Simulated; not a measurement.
# Calculated records

**ZrB2 (P6/mmm): from the cell to its phonons**

It takes space group P6/mmm (No. 191, hexagonal). The conventional cell has a = 3.155 Å, b = 3.155 Å, c = 3.506 Å, α = 90.00°, β = 90.00°, γ = 120.00°. Nearest to Zr lie 12 B at 2.53 Å. B has 3 B at 1.82 Å and 6 Zr at 2.53 Å nearest. Farther neighbours are not listed.

* method: DFT PBEsol, scalar-relativistic, plane waves, PAW
* program: unnamed code
* settings of one run: cutoff 420 eV, 18×18×14 k-mesh, 3×3×2 q-mesh, Methfessel-Paxton occupations, smearing width 0.2 eV
* cost: 4 runs, 2 min in all on 8 threads of Arm Neoverse V2, shared host (the runs of this entry)
* notes: The program’s warnings: phonon interpolation lacks quadrupole term. With no gap, or one that is small against the smearing, the frequencies hang on the k mesh and the smearing, most of all near Kohn anomalies. The q mesh stands for a supercell only 7.0 Å across, so branches between the solved wavevectors are rough. These are harmonic frequencies at zero temperature: anharmonic shifts, linewidths and thermal expansion are left out.
* space group after relaxation (within 0.01 Å): P6/mmm
* volume per atom: 10.1 Å³
* electronic character: no gap on this mesh
* highest optical mode at the zone centre (no LO-TO term): 784 cm⁻¹
* lowest optical zone-centre mode: 461 cm⁻¹
* lowest mode on the q mesh (acoustic modes at Γ apart): 205 cm⁻¹
* highest frequency on the path or at a solved wavevector: 790 cm⁻¹
* zero-point energy per atom: 91.1 meV
* heat capacity at 300 K: 15.9 J/(mol atoms K)
* vibrational entropy at 300 K: 11.9 J/(mol atoms K)
* Debye temperature (second moment): 985 K
* imaginary modes on the 3×3×2 q mesh: none

The structure is a minimum as far as tested: no mode is imaginary at the 6 irreducible wavevectors of the 3×3×2 mesh, and the softest away from the acoustic zeros lies at 205 cm⁻¹. The optical modes at Γ span 461 to 784 cm⁻¹.

[Hosts, paths, dates, database ids (printed as entryN), source tags and the programs' standing remarks are cut or masked in the printed files.]
